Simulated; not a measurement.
# MgO (Fm-3m): V_Mg, q = 0

Wanted: the geometry of V_Mg at charge 0 in MgO (Fm-3m), and the states that it brings. We take a cell of 54 host atoms with 1 Mg taken out.

Main program and level: unnamed code; plane-wave PAW DFT, r2SCAN; relaxation and single points of a defect supercell.

## 1. Starting point

The cell holds 53 atoms: 26 Mg and 27 O. Cell: a = 8.925 Å, b = 8.925 Å, c = 8.925 Å, α = 60.0°, β = 60.0°, γ = 60.0°. It derives from MgO (space group Fm-3m). Nearest the centre at fractional (0.667, 0.667, 0.333): O28 at 2.10 Å, O44 at 2.10 Å, O32 at 2.10 Å, O50 at 2.10 Å, O46 at 2.10 Å, O34 at 2.10 Å, Mg35 at 2.98 Å, Mg9 at 2.98 Å.

As a file:

```xyz
53
Lattice="0.0000 6.3112 6.3112 6.3112 0.0000 6.3112 6.3112 6.3112 0.0000" Properties=species:S:1:pos:R:3 pbc="T T T"
Mg    0.0000    0.0000    0.0000
O     2.1037    2.1037    2.1037
Mg    2.1037    2.1037    0.0000
O     4.2075    4.2075    2.1037
Mg    4.2075    4.2075    0.0000
O     6.3112    6.3112    2.1037
Mg    2.1037    0.0000    2.1037
O     4.2075    2.1037    4.2075
Mg    4.2075    2.1037    2.1037
O     6.3112    4.2075    4.2075
Mg    6.3112    4.2075    2.1037
O     8.4150    6.3112    4.2075
Mg    4.2075    0.0000    4.2075
O     6.3112    2.1037    6.3112
Mg    6.3112    2.1037    4.2075
O     8.4150    4.2075    6.3112
Mg    8.4150    4.2075    4.2075
O    10.5187    6.3112    6.3112
Mg    0.0000    2.1037    2.1037
O     2.1037    4.2075    4.2075
Mg    2.1037    4.2075    2.1037
O     4.2075    6.3112    4.2075
Mg    4.2075    6.3112    2.1037
O     6.3112    8.4150    4.2075
Mg    2.1037    2.1037    4.2075
O     4.2075    4.2075    6.3112
Mg    4.2075    4.2075    4.2075
O     6.3112    6.3112    6.3112
Mg    6.3112    6.3112    4.2075
O     8.4150    8.4150    6.3112
Mg    4.2075    2.1037    6.3112
O     6.3112    4.2075    8.4150
Mg    6.3112    4.2075    6.3112
O     8.4150    6.3112    8.4150
Mg    8.4150    6.3112    6.3112
O    10.5187    8.4150    8.4150
Mg    0.0000    4.2075    4.2075
O     2.1037    6.3112    6.3112
Mg    2.1037    6.3112    4.2075
O     4.2075    8.4150    6.3112
Mg    4.2075    8.4150    4.2075
O     6.3112   10.5187    6.3112
Mg    2.1037    4.2075    6.3112
O     4.2075    6.3112    8.4150
Mg    4.2075    6.3112    6.3112
O     6.3112    8.4150    8.4150
Mg    6.3112    8.4150    6.3112
O     8.4150   10.5187    8.4150
Mg    4.2075    4.2075    8.4150
O     6.3112    6.3112   10.5187
O     8.4150    8.4150   10.5187
Mg    8.4150    8.4150    8.4150
O    10.5187   10.5187   10.5187
```

The host's dielectric constants go in as inputs: 3.24 for the electrons alone, 10.37 with the ions, from a response run on this crystal (DFPT, PBEsol) at that run's own cell.

The cell's shortest repeat is 8.9 Å.

## 2. Geometry, r2SCAN

Random displacements of about 0.05 Å break the site symmetry at the start, so that the relaxation can reach a distorted minimum if there is one. Forces are taken at one point at (¼, ¼, ¼).

q0.relax/input.yaml

```yaml
crystal:
  lattice:
    - [0.0, 2.10374764, 2.10374764]
    - [2.10374764, 0.0, 2.10374764]
    - [2.10374764, 2.10374764, 0.0]
  atoms:
    - { symbol: Mg, position: [0.0, 0.0, 0.0] }
    - { symbol: O, position: [0.5, 0.5, 0.5] }
  supercell: [3, 3, 3]
  defects: [{ vacancy: 50 }]
basis:
  ecutwfc: 500
  xc_grid: 2
hamiltonian:
  xc: r2scan
  pseudopotentials: { kind: paw, paw: { folder: soft_1 } }
kpoints:
  mp_grid: { grid: [1, 1, 1], shift: [0.25, 0.25, 0.25] }
scf:
  occupations: { method: fixed }
  max_iter: 80
output:
  forces: true
  charged_corrections: { epsilon: 3.24, static_epsilon: 10.37 }
relax:
  f_tol: 0.02
  max_steps: 80
  random_displacement: { amplitude: 0.05, seed: 5110 }
checkpoint:
  write: "../q0.relax.run"
  compress: false
  write_wavefunctions: true
  write_every: 100000
```

Command:

```console
$ dft run input.yaml --threads 4 --pin off --max-ram 15073MiB --backend cpu --events-out ev --progress --plain --runs-dir out
```

Numbers of over 12 decimals in the logs are rounded to 6 here.

Output:

```text
[... repeated set-up lines and file paths are left out, and long positions are rounded to six places ...]
Engine: dft, aarch64-unknown-linux-gnu
Pseudopotentials: kind: paw
Pseudopotential: Mg, paw, valence charge 10, recommended cutoff 500 eV (meta_gga), soft_1/Mg.paw
Pseudopotential: O, paw, valence charge 6, recommended cutoff 500 eV (meta_gga), soft_1/O.paw
Functional definition: r2SCAN
  parameter k0 = 0.174
  parameter k1 = 0.065
  parameter a1 = 4.9479
  exchange = r2scan_x(k0 = k0, k1 = k1, a1 = a1)
  correlation = r2scan_c
Crystal: 53 atoms, lattice volume = 502.776 Å³
Basis set: ecut = 500 eV, 12675 PW (Γ), exchange–correlation on 144×144×144 points (8 copies of the dense FFT grid, shifted against one another)
Bands: 264, of which v1, the nominal top of the filled ones, is band 211 counted from 1 (210 counted from 0)
Symmetry: 1 space group operations
k-points: 1
Non-local potential: Mg, projectors of the file, l = 0: 3, l = 1: 2, l = 2: 1
Non-local potential: O, projectors of the file, l = 0: 2, l = 1: 2, l = 2: 1
PAW form: soft (Blöchl's): semilocal exchange-correlation on the pseudo side does not see the compensation charge
PAW frozen core: Mg, regenerated for the run's functional (the file was generated under x = pbe(κ = 0.804, μ = 0.219515), c = pbe(β = 0.066725))
PAW frozen core: O, regenerated for the run's functional (the file was generated under x = pbe(κ = 0.804, μ = 0.219515), c = pbe(β = 0.066725))
PAW one-centre angular grid: Mg, 302 points (default); XC on 224 Gauss nodes
PAW one-centre angular grid: O, 302 points (default); XC on 160 Gauss nodes
Initial density: superposition of atomic densities (chi_scale 0.1, normalization cell, long waves kept (reshape's long-wave potential 0.27 eV rms))
Initial wavefunctions: pseudopotential atomic-orbital guess
Functional: x = r2scan, c = r2scan; τ floored in thin density (d = 2e-4 eV/Å³)
SCF iter   1: F=—  HF=-65506.959407 eV  |F-HF|=—  |Δ(HF+E_count)|=         —  Δρ=8.76e-2  dr2=2.73e1  dr2_τ=2.01e0  ethr=3.10e-3  ⟨swp⟩=5.0  Hψ=761  notcnv=0  defer=51
preconditioner: auto → Resta (q_TF=auto, 2.650 Å⁻¹)  ε∞=3.1  [insulator: Δε(μ)=0.062 eV  Ē_g=16.912 eV  n_scr=168 (ndim 8)  ℏωp=24.2 eV  f_vac=0.002  ε∞_Penn≈3.1]
SCF iter   2: F=—  HF=-65515.430686 eV  |F-HF|=—  |Δ(HF+E_count)|=    8.47e0  Δρ=6.70e-2  dr2=2.27e1  dr2_τ=1.48e0  ethr=3.10e-3  ⟨swp⟩=2.0  Hψ=471  notcnv=0  defer=51
SCF iter   3: F=—  HF=-65517.295252 eV  |F-HF|=—  |Δ(HF+E_count)|=    1.86e0  Δρ=5.64e-2  dr2=1.70e1  dr2_τ=1.22e0  ethr=3.10e-3  ⟨swp⟩=3.0  Hψ=615  notcnv=0  defer=51
SCF iter   4: F=—  HF=-65518.494049 eV  |F-HF|=—  |Δ(HF+E_count)|=    1.20e0  Δρ=6.20e-2  dr2=2.36e1  dr2_τ=1.39e0  ethr=3.10e-3  ⟨swp⟩=3.0  Hψ=327  notcnv=0  defer=51
SCF iter   5: F=—  HF=-65517.319341 eV  |F-HF|=—  |Δ(HF+E_count)|=    1.17e0  Δρ=4.04e-2  dr2=1.07e1  dr2_τ=3.46e-1  ethr=3.10e-3  ⟨swp⟩=2.0  Hψ=287  notcnv=0  defer=51
SCF iter   6: F=—  HF=-65517.325939 eV  |F-HF|=—  |Δ(HF+E_count)|=   6.60e-3  Δρ=4.40e-2  dr2=1.27e1  dr2_τ=5.75e-1  ethr=2.54e-3  ⟨swp⟩=2.0  Hψ=286  notcnv=0  defer=51
SCF iter   7: F=—  HF=-65517.246992 eV  |F-HF|=—  |Δ(HF+E_count)|=   7.89e-2  Δρ=4.49e-2  dr2=1.32e1  dr2_τ=5.90e-1  ethr=2.54e-3  ⟨swp⟩=2.0  Hψ=268  notcnv=0  defer=51
SCF iter   8: F=—  HF=-65516.713152 eV  |F-HF|=—  |Δ(HF+E_count)|=   5.34e-1  Δρ=2.51e-2  dr2=4.15e0  dr2_τ=1.69e-1  ethr=2.54e-3  ⟨swp⟩=2.0  Hψ=222  notcnv=0  defer=51
SCF iter   9: F=—  HF=-65516.723606 eV  |F-HF|=—  |Δ(HF+E_count)|=   1.05e-2  Δρ=3.13e-2  dr2=6.59e0  dr2_τ=2.28e-1  ethr=9.82e-4  ⟨swp⟩=2.0  Hψ=283  notcnv=0  defer=49
[...]
SCF iter  74: F=—  HF=-65516.423048 eV  |F-HF|=—  |Δ(HF+E_count)|=   1.23e-3  Δρ=1.13e-2  dr2=4.43e-1  dr2_τ=3.00e-2  ethr=9.86e-6  ⟨swp⟩=1.0  Hψ=218  notcnv=0  defer=46
SCF iter  75: F=—  HF=-65516.422079 eV  |F-HF|=—  |Δ(HF+E_count)|=   9.69e-4  Δρ=9.04e-3  dr2=3.10e-1  dr2_τ=2.11e-2  ethr=9.86e-6  ⟨swp⟩=1.0  Hψ=218  notcnv=0  defer=46
SCF iter  76: F=—  HF=-65516.423312 eV  |F-HF|=—  |Δ(HF+E_count)|=   1.23e-3  Δρ=1.14e-2  dr2=4.50e-1  dr2_τ=3.19e-2  ethr=9.86e-6  ⟨swp⟩=1.0  Hψ=218  notcnv=0  defer=46
SCF iter  77: F=—  HF=-65516.422231 eV  |F-HF|=—  |Δ(HF+E_count)|=   1.08e-3  Δρ=9.33e-3  dr2=3.30e-1  dr2_τ=2.32e-2  ethr=9.86e-6  ⟨swp⟩=1.0  Hψ=218  notcnv=0  defer=46
SCF iter  78: F=—  HF=-65516.424038 eV  |F-HF|=—  |Δ(HF+E_count)|=   1.81e-3  Δρ=1.14e-2  dr2=4.55e-1  dr2_τ=3.25e-2  ethr=9.86e-6  ⟨swp⟩=1.0  Hψ=487  notcnv=0
SCF iter  79: F=—  HF=-65516.422839 eV  |F-HF|=—  |Δ(HF+E_count)|=   1.20e-3  Δρ=9.23e-3  dr2=3.23e-1  dr2_τ=2.36e-2  ethr=9.86e-6  ⟨swp⟩=1.0  Hψ=486  notcnv=0
SCF iter  80: F=—  HF=-65516.423802 eV  |F-HF|=—  |Δ(HF+E_count)|=   9.63e-4  Δρ=1.13e-2  dr2=4.46e-1  dr2_τ=3.20e-2  ethr=9.86e-6  ⟨swp⟩=1.0  Hψ=486  notcnv=0
Error: did not converge after 80 iterations: dr2 = 4.46e-1 (threshold 1.00e-5), under the density mixer `msr1`, which `scf.mixing.algorithm: auto` chose by the deck's other keys (type `scf.mixing.algorithm: msr1` to keep it); [...]
```

Run time: 66 s. Hardware: 4 threads of Arm Neoverse V1, shared host; peak memory 1.2 GiB.

In the SCF lines HF is the Harris–Foulkes energy and dr2 the Hartree energy of the density residual, in eV; the loop may stop once dr2 is under the threshold and the program's other checks hold. Hψ counts applications of the Hamiltonian.

Residual by cycle:

cycle, log10 residual and a bar from the least value:
```
        1        1.4 ##############################
        8        0.6 ####################
       15        0.4 ##################
       23        0.4 ##################
       30       -1.1 
       37       -0.4 ########
       44       -0.5 #######
       51       -0.5 #######
       58       -0.5 #######
       66       -0.5 #######
       73       -0.6 ######
       80       -0.4 #########
```

The run stopped without converging, so none of its numbers is a property of the system.

After 80 cycles the residual stands at 0.45, against 0.26 at cycle 41 and a least value of 0.042. The cap of 80 cycles in the input ended the loop.

The program's message: “Error: did not converge after 80 iterations: dr2 = 4.46e-1 (threshold 1.00e-5), under the density mixer `msr1`, which `scf.mixing.algorithm: auto` chose by the deck's other keys (type `scf.mixing.algo …”

## 3. Relaxing the atoms

Random displacements of about 0.05 Å break the site symmetry at the start, so that the relaxation can reach a distorted minimum if there is one. Forces are taken at one point at (¼, ¼, ¼).

Run again with a Fermi–Dirac width of 0.01 eV in place of fixed occupations.

q0.relax_smeared/input.yaml, as its differences from q0.relax/input.yaml of step 2:

```diff
@@ -19,3 +19,3 @@
 scf:
-  occupations: { method: fixed }
+  occupations: { method: fermi_dirac, width: 0.01 }
   max_iter: 80
@@ -29,3 +29,3 @@
 checkpoint:
-  write: "../q0.relax.run"
+  write: "../q0.relax_smeared.run"
   compress: false
```

Output:

```text
[...]
Crystal: 53 atoms, lattice volume = 502.776 Å³
Basis set: ecut = 500 eV, 12675 PW (Γ), exchange–correlation on 144×144×144 points (8 copies of the dense FFT grid, shifted against one another)
Bands: 264, of which v1, the nominal top of the filled ones, is band 211 counted from 1 (210 counted from 0)
Symmetry: 1 space group operations
k-points: 1
[...]
SCF iter   1: F=—  HF=-65506.955872 eV  |F-HF|=—  |Δ(HF+E_count)|=         —  Δρ=8.70e-2  dr2=2.67e1  dr2_τ=2.00e0  ethr=3.10e-3  ⟨swp⟩=6.0  Hψ=999  notcnv=0  defer=21
[...]
SCF iter  33: F=-65516.449518 eV  HF=-65516.449520 eV  |F-HF|=1.86e-6  |Δ(HF+E_count)|=   2.44e-7  Δρ=2.26e-5  dr2=2.84e-6  dr2_τ=1.56e-7  ethr=2.37e-9  ⟨swp⟩=2.0  Hψ=597  notcnv=0
SCF 1 converged in 33 iterations: F = -65516.449518 eV  dr2 = 2.84e-6
[...]
relax step   1: F+E_penalty+E_count = -65516.44951803 eV  Δ(F+E_penalty+E_count) = +0.000e0 eV  max|allowed force component| = 1.877e0 eV/Å  Δτ_max = 0.0000 Å  (33 SCF iters, dr2 threshold 1.00e-5 eV, accepted)
[... the SCF cycles and remarks between the steps are left out from here to the last step ...]
relax step   2: F+E_penalty+E_count = -65517.66310671 eV  Δ(F+E_penalty+E_count) = -1.214e0 eV  max|allowed force component| = 7.570e-1 eV/Å  Δτ_max = 0.1270 Å  (15 SCF iters, dr2 threshold 1.00e-4 eV, accepted)
relax step   3: F+E_penalty+E_count = -65518.07512430 eV  Δ(F+E_penalty+E_count) = -4.120e-1 eV  max|allowed force component| = 1.457e-1 eV/Å  Δτ_max = 0.0731 Å  (13 SCF iters, dr2 threshold 3.58e-5 eV, accepted)
relax step   4: F+E_penalty+E_count = -65518.08282467 eV  Δ(F+E_penalty+E_count) = -7.700e-3 eV  max|allowed force component| = 3.221e-2 eV/Å  Δτ_max = 0.0119 Å  (13 SCF iters, dr2 threshold 1.33e-6 eV, accepted)
relax step   5: F+E_penalty+E_count = -65518.07582204 eV  Δ(F+E_penalty+E_count) = +7.003e-3 eV  max|allowed force component| = 1.019e-1 eV/Å  Δτ_max = 0.0124 Å  (16 SCF iters, rejected (line search))
SCF iter   1: F=—  HF=-65518.082701 eV  |F-HF|=—  |Δ(HF+E_count)|=         —  Δρ=1.97e-3  dr2=2.27e-2  dr2_τ=8.24e-3  ethr=4.60e-5  ⟨swp⟩=5.0  Hψ=608  notcnv=0  defer=43
[...]
SCF iter  14: F=-65518.083189 eV  HF=-65518.083189 eV  |F-HF|=6.14e-8  |Δ(HF+E_count)|=   1.76e-8  Δρ=3.53e-6  dr2=8.18e-8  dr2_τ=4.91e-9  ethr=2.37e-11  ⟨swp⟩=4.0  Hψ=728  notcnv=0
SCF 6 converged in 14 iterations: F = -65518.083189 eV  dr2 = 8.18e-8
relax step   6: F+E_penalty+E_count = -65518.08318920 eV  Δ(F+E_penalty+E_count) = -3.645e-4 eV  max|allowed force component| = 1.080e-2 eV/Å  Δτ_max = 0.0027 Å  (14 SCF iters, accepted)
NSCF: frozen V_eff on 1 k-points
the band table was solved once a step of the walk had ended and its energy, with any forces and stress, was formed, with the checks that follow a solve (1016 applications of the Hamiltonian). They found nothing against the state; [...]
iter 1 solved again at ethr=1.91e-11 eV; its pass at ethr=3.10e-3 eV (dr2=8.04e-8 eV) is discarded
[...]
SCF iter   3: F=-65518.083189 eV  HF=-65518.083189 eV  |F-HF|=3.74e-8  |Δ(HF+E_count)|=   8.35e-9  Δρ=2.30e-6  dr2=4.75e-8  dr2_τ=2.05e-9  ethr=1.91e-11  ⟨swp⟩=2.0  Hψ=675  notcnv=0
SCF 7 converged in 3 iterations: F = -65518.083189 eV  dr2 = 4.75e-8
[...]
SCF converged after 3 iterations
Free energy (F): -65518.083189 eV
[...]
Internal energy: -65518.055454 eV  (E = F + TS)
E sigma→0 (E₀):  -65518.069322 eV
Entropy (-TS):   -0.027735 eV (-0.523 meV/atom)
Fermi energy:    7.304758 eV
[...]
--- Forces (eV/Å), atoms counted from 1 ---
  atom   1  Mg    -0.00100098    -0.00184625     0.00873252
  atom   2  O      0.00585482     0.00536710    -0.00374712
  [... 25 atoms left out ...]
  atom  28  O     -0.00110358    -0.00222432     0.00253683
  [... 3 atoms left out ...]
  atom  32  O      0.00040821     0.00340459    -0.00161909
  [... 1 atom left out ...]
  atom  34  O      0.00028344    -0.00124184     0.00261017
  atom  35  Mg     0.00089943     0.00761125    -0.00567138
  [... 3 atoms left out ...]
  atom  39  Mg     0.00246969    -0.00458041     0.00271463
  [... 4 atoms left out ...]
  atom  44  O      0.00386123     0.00011244    -0.00101219
  [... 1 atom left out ...]
  atom  46  O     -0.00082865     0.00077175     0.00129215
  atom  47  Mg     0.00632374     0.00082001    -0.00520543
  [... 2 atoms left out ...]
  atom  50  O      0.00249861     0.00067264    -0.00136145
  [... 1 atom left out ...]
  atom  52  Mg     0.00647393     0.00584834    -0.00980647
  [... 1 atom left out ...]
  max |Σ_I F_I| component: 8.41e-3 eV/Å
--- Band table (eV) ---
[...]
--- Relaxed structure (6 steps of the walk, 5 accepted, 0 SCFs on fresh bases) ---
  F+E_penalty+E_count = -65518.08318920 eV   max|allowed force component| = 1.080e-2 eV/Å
  atoms:
    - { symbol: Mg, position: [0.001213, 0.001249, -3.3404863476332e-5] }
    - { symbol: O, position: [0.166619, 0.166655, 0.167164] }
    [... 25 atoms left out ...]
    - { symbol: O, position: [0.490247, 0.490281, 0.510391] }
    [... 3 atoms left out ...]
    - { symbol: O, position: [0.490240, 0.843006, 0.157650] }
    [... 1 atom left out ...]
    - { symbol: O, position: [0.490204, 0.842909, 0.510313] }
    - { symbol: Mg, position: [0.340409, 0.666664, 0.660102] }
    [... 3 atoms left out ...]
    - { symbol: Mg, position: [0.666526, -0.006353, 0.333931] }
    [... 4 atoms left out ...]
    - { symbol: O, position: [0.842960, 0.490280, 0.157658] }
    [... 1 atom left out ...]
    - { symbol: O, position: [0.842872, 0.490251, 0.510309] }
    - { symbol: Mg, position: [0.666616, 0.340453, 0.660120] }
    [... 2 atoms left out ...]
    - { symbol: O, position: [0.842906, 0.842935, 0.157595] }
    [... 1 atom left out ...]
    - { symbol: Mg, position: [0.666535, 0.666578, 0.660936] }
    [... 1 atom left out ...]
```

Elapsed: 2.2 min, on 4 threads; peak memory 1.4 GiB; 8.3 min of CPU time.

Step by step:

```tsv
step	energy less that of the first step (eV)	largest force component (eV/Å)
1	0.0000	1.8768
2	-1.2136	0.7570
3	-1.6256	0.1457
4	-1.6333	0.0322
5	-1.6263	0.1019
6	-1.6337	0.0108
```

Relaxation step 5 was tried and not accepted.

The atoms that moved most (Å, from the sites as typed, ahead of the random displacement, the mean shift of all atoms taken out):

```tsv
atom	dx	dy	dz	length
O32	0.000	-0.122	0.000	0.122
O44	-0.122	0.000	0.000	0.122
O50	-0.001	0.000	0.122	0.122
O28	0.000	0.000	-0.122	0.122
O46	0.000	0.122	0.000	0.122
O34	0.122	0.000	0.000	0.122
Mg21	-0.046	0.046	0.000	0.065
Mg9	0.046	-0.045	0.000	0.065
```

The largest force component ends at 0.0108 eV/Å, within the tolerance of 0.02 eV/Å. The energy fell by 1.63 eV, counted from the randomly displaced start.

The atoms nearest to the centre after the run:

```tsv
atom	distance (Å)
O44	2.222
O32	2.222
O50	2.225
O28	2.227
O46	2.229
O34	2.229
Mg13	2.908
Mg37	2.908
Mg9	2.910
Mg21	2.911
Mg49	2.914
Mg47	2.914
Mg35	2.914
Mg45	2.917
Mg33	2.917
Mg15	2.920
```

(Part 1 of 2 ends here.)

[Logs are printed without paths, hosts, clocks, repeated set-up lines and the standing remarks that a program may print on its own settings, such as how far it seeks lower states.]

[Hosts, paths, dates, database ids (printed as entryN), source tags and the programs' standing remarks are cut or masked in the printed files.]

[A defect's name tells the site on which it was built; relaxed atoms can leave that site.]

[For some hosts the program warned that the k-mesh of the response run may be too coarse for force constants and the static dielectric constant; such warnings are not shown here.]
